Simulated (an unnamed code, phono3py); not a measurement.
# Calculated records

```cif
data_bao
_symmetry_space_group_name_H-M 'Fm-3m'
_symmetry_Int_Tables_number 225
_cell_length_a 5.4342
_cell_length_b 5.4342
_cell_length_c 5.4342
_cell_angle_alpha 90.000
_cell_angle_beta 90.000
_cell_angle_gamma 90.000
_cell_volume 160.47
loop_
_atom_site_label
_atom_site_type_symbol
_atom_site_symmetry_multiplicity
_atom_site_Wyckoff_symbol
_atom_site_fract_x
_atom_site_fract_y
_atom_site_fract_z
_atom_site_occupancy
Ba1 Ba 4 a 0.00000 0.00000 0.00000 1
O1 O 4 b 0.50000 0.00000 0.00000 1
_calc_subject 'Scattering channels in BaO (Fm-3m), one at a time'
_calc_method 'DFT LDA, scalar-relativistic, plane waves, PAW; PAW set soft_1; phono3py on the unnamed code's force constants (and 1 further level or step)'
_calc_program 'phono3py 4.10.0 and the unnamed code'
_calc_settings_of_one_run 'third order supercell 3×3×3, 6×6×6 supercell, pair cutoff 3.993 Å, dipole term on, q-mesh of the transport sums 19×19×19, isotopes natural, solver RTA, delta function tetrahedron'
_calc_cost '19 runs, 15 min in all on 8 threads of Arm Neoverse V1, shared host (the runs of this entry)'
_calc_notes 'The database entry behind the starting cell differs from later determinations by our own check (about 0.7 % short). The last step of the mesh series (23 to 29) moves κ at 300 K by -0.3 %, while the coarsest mesh gives 77 % of the densest value. A measured thermal conductivity near room temperature is 2.3 W/m/K (arXiv:1611.05714); the calculated 3.38 W/m/K differs by +47 %. The relaxed cell is 4 % smaller in volume than the database cell, which stiffens most phonons and usually raises κ; no run here tested that. Four-phonon, defect and boundary scattering, which are left out, would lower the calculated value; thermal expansion is left out too.'
_calc_kappa_at_300_k_rta_natural_isotopes_mesh_19x19x19 '3.12 W/m/K'
_calc_kappa_at_300_k_rta_pure_mesh_19x19x19 '3.12 W/m/K'
_calc_kappa_at_300_k_lbte_mesh_19x19x19 '3.38 W/m/K'
_calc_kappa_at_300_k_with_coherences_mesh_19x19x19 '3.33 W/m/K'
_calc_kappa_at_300_k_no_dipole_term_mesh_19x19x19 '3.42 W/m/K'
```

[Logs are printed without paths, hosts, clocks, repeated set-up lines and the standing remarks that a program may print on its own settings, such as how far it seeks lower states.]

[Hosts, paths, dates, database ids (printed as entryN), source tags and the programs' standing remarks are cut or masked in the printed files.]

[A step with changed settings may run another functional than the one named; its input shows which.]
